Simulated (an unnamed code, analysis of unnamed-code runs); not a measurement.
# Reproducing a measured optical absorption band: F centre in BaF2, part 2 of 2

Subject: F centre in BaF2. Wanted: its optical absorption band, in one set-up (HSE06 on PBE structures, 96-site cell, PBE lattice, 420 eV, k: the zone centre alone). The model is a cell of 96 host atoms with 1 F taken out. The excitation energy is a difference of total energies with one electron moved up within one spin channel. Exact exchange opens the gap, stiffens bonds and lessens the self-interaction error, at many times the cost.

unnamed code; HSE06 on PBE structures, 96-site cell, PBE lattice, 420 eV, k: the zone centre alone.

So far: The structure; Relaxation, charge 0; Ground state.

## 4. Ground state at the level of the structure

The ground state is solved at the level of the structure too, which shows how far its levels are spread.

This step: plane-wave PAW DFT, PBE; single point of a defect supercell.

ground_geo/input.yaml reads:

```yaml
crystal:
  lattice:
    - [12.49198254, 0.0, 0.0]
    - [0.0, 12.49198254, 0.0]
    - [0.0, 0.0, 12.49198254]
  atoms:
    - { symbol: Ba, position: [3.5348e-05, 3.5348e-05, 3.5348e-05] }
    - { symbol: Ba, position: [0.000272002, 0.250067482, 0.250067482] }
[... 3 atom lines left out ...]
    - { symbol: F, position: [0.126252672, 0.375, 0.375] }
    - { symbol: F, position: [0.375, 0.126252672, 0.375] }
    - { symbol: F, position: [0.375, 0.375, 0.126252672] }
[... 6 atom lines left out ...]
    - { symbol: Ba, position: [0.247810453, 0.247810453, 0.502189547] }
[... 3 atom lines left out ...]
    - { symbol: F, position: [0.375, 0.375, 0.623747328] }
[... 1 atom line left out ...]
    - { symbol: F, position: [0.124543796, 0.374417744, 0.625456204] }
    - { symbol: F, position: [0.374417744, 0.124543796, 0.625456204] }
[... 3 atom lines left out ...]
    - { symbol: Ba, position: [0.247810453, 0.502189547, 0.247810453] }
[... 3 atom lines left out ...]
    - { symbol: F, position: [0.375, 0.623747328, 0.375] }
[... 18 atom lines left out ...]
    - { symbol: Ba, position: [0.502189547, 0.247810453, 0.247810453] }
[... 3 atom lines left out ...]
    - { symbol: F, position: [0.623747328, 0.375, 0.375] }
[... 30 atom lines left out ...]
    - { symbol: Ba, position: [0.502189547, 0.502189547, 0.502189547] }
[... 10 atom lines left out ...]
    - { symbol: F, position: [0.875, 0.875, 0.875] }
basis:
  ecutwfc: 420
  xc_grid: 2
hamiltonian:
  xc: pbe
kpoints:
  mp_grid: { grid: [1, 1, 1] }
magnetization:
  spin_polarized: true
  initial_magnetization: 1
  spin_locking: { lock_magnetization: hard }
scf:
  occupations: { method: fermi_dirac, width: 0.01 }
  max_iter: 120
  n_extra_bands: 30
  lower_state_search: "off"
output:
  forces: true
  eigenvalues: true
  eigenstates: { localisation: true }
checkpoint:
  read: "../relax.run"
  write: "../ground_geo.run"
  compress: false
  write_wavefunctions: true
  write_every: 100000
```

On the command line:

```console
$ dft run input.yaml --threads 32 --pin off --max-ram 131891MiB --backend cuda --events-out ev --progress --plain --runs-dir out
```

Numbers of over 12 decimals in the logs are rounded to 6 here.

The program printed:

```text
[...]
device memory: the entry about to start is reckoned to put 8.6 GiB on a device that reports 182.5 GiB free
GPU FFT provider: cuFFT
GPU libraries: cuBLAS 13.8.1, cuFFT 12.4.0, cuSOLVER 12.3.2
GPU matrix products: emulated (plane waves: as basis.precision tells), large ones in fixed point in workspaces of 1.00 GiB
Crystal: 95 atoms, lattice volume = 1949.369 Å³
Basis set: ecut = 420 eV, 38089 PW (Γ), exchange–correlation on 180×180×180 points (8 copies of the dense FFT grid, shifted against one another)
Bands: 411, of which v1, the nominal top of the filled ones, is band 381 counted from 1 (380 counted from 0)
Symmetry: 24 space group operations
[...]
k-points: 1
[...]
GPU buffer pool allocated for 729000 grid points (all kernels)
GPU transforms: local potential and band sums: pruned to the plane-wave sphere, on 81×81×81
[...]
SCF iter   1: F=—  HF=-241505.134299 eV  |Δ(HF+E_count)|=         —  Δρ=5.95e-7 (↑5.95e-7 ↓5.32e-7)  dr2=3.36e-8  dr2_m=1.61e-10  M=1.000 μB ∫|m|=1.010 μB  Hψ=2365
[...]
SCF iter   2: F=-241505.134299 eV  HF=-241505.134299 eV  |Δ(HF+E_count)|=   8.64e-9  Δρ=4.17e-7 (↑4.17e-7 ↓3.81e-7)  dr2=2.17e-8  dr2_m=9.71e-11  M=1.000 μB ∫|m|=1.010 μB  Hψ=1520
SCF 1 converged in 2 iterations: F = -241505.134299 eV  dr2 = 2.17e-8
[...]
SCF converged after 2 iterations
[...]
Magnetization: 1.0000 μB (381.0000 up, 380.0000 down)
Absolute magnetization: 1.0122 μB (∫|ρ↑−ρ↓|, with the PAW one-centre terms)
[...]
Per-site moments (μB) at R_I (Å): [(6.215259704342013e-5, 1.114953), (0.00030986, 1.115151), (0.00030986, 1.115151), [... 6 left out ...]
Free energy (F): -241505.134299 eV
[...]
Internal energy: -241505.134299 eV  (E = F + TS)
E sigma→0 (E₀):  -241505.134299 eV
Fermi energy:    8.851705 (↑ 9.112075, ↓ 6.082743) eV
[...]
--- Forces (eV/Å), atoms counted from 1 ---
  atom   1  Ba    -0.00025285    -0.00025285    -0.00025285
  atom   2  Ba    -0.00143714    -0.00092100    -0.00092100
  [... 3 atoms left out ...]
  atom   6  F     -0.00165478     0.00000000    -0.00000000
  [... 89 more lines of this table ...]
  max |Σ_I F_I| component: 5.39e-18 eV/Å
--- Band table (eV) ---
[...]
```

It took 2.5 s on 1 × NVIDIA GB200 with 32 threads of Arm Neoverse V2, shared host; peak memory 1.9 GiB.

This step gave:

```yaml
free_energy: -241505.1343 eV
total_moment: 1 μB
integral_of_the_absolute_spin_density: 1.012 μB
spin_contamination: 3.80e-4
```

From eigenstates.tsv, first k-point; energies on the run's zero. The participation number counts the atoms that a state is spread over, of 95; bands count from 0.

```tsv
spin	band	energy (eV)	occupation	participation	largest share on	share
down	374	2.887	1.00	46.8	F33	0.04
down	375	2.887	1.00	46.4	F68	0.04
down	376	2.887	1.00	47.1	F94	0.04
down	377	2.890	1.00	48.3	F59	0.04
down	378	2.890	1.00	44.7	F35	0.06
down	379	2.890	1.00	48.9	F59	0.04
down	380	9.255	0.00	25.5	Ba15	0.08
down	381	9.977	0.00	44.6	Ba15	0.06
down	382	10.082	0.00	62.8	Ba49	0.04
down	383	10.082	0.00	57.8	Ba26	0.05
down	384	10.082	0.00	57.5	Ba15	0.05
up	375	2.886	1.00	46.7	F94	0.04
up	376	2.886	1.00	47.2	F81	0.04
up	377	2.889	1.00	45.5	F59	0.05
up	378	2.889	1.00	47.3	F23	0.05
up	379	2.889	1.00	47.7	F35	0.04
up	380	8.448	1.00	10.3	Ba15	0.14
up	381	9.776	0.00	86.9	Ba15	0.02
up	382	10.027	0.00	39.4	Ba15	0.07
up	383	10.027	0.00	40.8	Ba49	0.07
up	384	10.027	0.00	40.6	Ba84	0.07
up	385	10.312	0.00	58.3	Ba62	0.04
```

Under PBE at the zone centre alone, the highest filled state is spin up, spread over 10 of 95 atoms, and the lowest empty one, 0.81 eV above it, is spin down, spread over 25 of 95 atoms.

The atoms' spheres hold 0.15 of the 1 μB, none over 0.03 μB.

## 5. Excited state at the ground state's structure

One electron is moved to the upper level and held there by its overlap; at the ground state's structure the energy difference is the vertical absorption.

This step: plane-wave PAW DFT, HSE06; single point of a defect supercell on the structure relaxed with PBE.

excited/input.yaml, as its differences from ground_geo/input.yaml of step 4:

```diff
@@ -35,3 +35,3 @@
 hamiltonian:
-  xc: pbe
+  xc: hse06
 kpoints:
@@ -43,4 +43,9 @@
 scf:
-  occupations: { method: fermi_dirac, width: 0.01 }
-  max_iter: 120
+  occupations:
+    method: fermi_dirac
+    width: 0.01
+    excite:
+      from: { channel: up, k: 0, band: v1, track: overlap }
+      to: { channel: up, k: 0, band: [c2, c4], track: overlap }
+  max_iter: 150
   n_extra_bands: 30
@@ -49,7 +54,5 @@
   forces: true
-  eigenvalues: true
-  eigenstates: { localisation: true }
 checkpoint:
-  read: "../relax.run"
-  write: "../ground_geo.run"
+  read: "../ground.run"
+  write: "../excited.run"
   compress: false
```

The program printed:

```text
[...]
Warning: checkpoint.read: where the exact-exchange loop starts from the saved orbitals it accepts no state on its first cycle, because this run fills its levels by another recipe than the state's run did (scf.occupations, or the total moment that [...]
[...]
Crystal: 95 atoms, lattice volume = 1949.369 Å³
Basis set: ecut = 420 eV, 38089 PW (Γ), exchange–correlation on 180×180×180 points (8 copies of the dense FFT grid, shifted against one another)
Bands: 411, of which v1, the nominal top of the filled ones, is band 381 counted from 1 (380 counted from 0)
Symmetry: 24 space group operations
[...]
k-points: 1
Excitation: hole v1 ↑ at k 0, (0, 0, 0); particle c2 to c4 ↑ at k 0, (0, 0, 0); 1.000000e0 electrons a cell; the bands as a deck names them, k counted from 0 among the points solved; in brackets its point in fractional reciprocal coordinates
[...]
Magnetization: 1.0000 μB (381.0000 up, 380.0000 down)
Absolute magnetization: 1.0143 μB (∫|ρ↑−ρ↓|, with the PAW one-centre terms)
[...]
Per-site moments (μB) at R_I (Å): [(3.238841955336842e-5, 1.114953), (0.00206491, 1.115151), (0.00206491, 1.115151), [... 6 left out ...]
Free energy (F): -241648.739196 eV
[...]
Internal energy: -241648.739196 eV  (E = F + TS)
E sigma→0 (E₀):  -241648.739196 eV
Fermi energy:    5.080278 (↑ 5.793145, ↓ 5.077468) eV  (of the remaining states, beside the excitation)
[...]
--- Forces (eV/Å), atoms counted from 1 ---
  atom   1  Ba     0.01016410     0.01016410     0.01016410
  atom   2  Ba     0.03709608    -0.02526230    -0.02526230
  [... 3 atoms left out ...]
  atom   6  F      0.14059817     0.00000000    -0.00000000
  [... 89 more lines of this table ...]
  max |Σ_I F_I| component: 4.44e-16 eV/Å
--- Band table (eV) ---
[...]
guard bands above this table: 26 of the run's 411 bands, where the rule asks 38: the bands that hold charge and the lowest empty level above them stay in the table. [...]
```

Run time: 17 s. Hardware: 1 × NVIDIA GB200 with 32 threads; peak memory 3 GiB.

This step gave:

- free energy: -241648.7392 eV
- total moment: 1 μB
- integral of the absolute spin density: 1.014 μB
- spin contamination: 2.56e-4

## 6. What came out

* difference of the two Kohn-Sham levels: 2.25 eV
* vertical absorption energy: 1.95 eV
* time of the whole chain: 42 s on 32 threads and a graphics card

What this shows: Vertical absorption energy: computed 1.95 eV, measured 2.03 eV; 0.08 eV below the measurement. The measured peak is a vertical transition broadened by phonons. Limits: the structure comes from another functional than the final numbers.

[Logs are printed without paths, hosts, clocks, repeated set-up lines and the standing remarks that a program may print on its own settings, such as how far it seeks lower states.]

[Hosts, paths, dates, database ids (printed as entryN), source tags and the programs' standing remarks are cut or masked in the printed files.]

[For some hosts the program warned that the k-mesh of the response run may be too coarse for force constants and the static dielectric constant; such warnings are not shown here.]
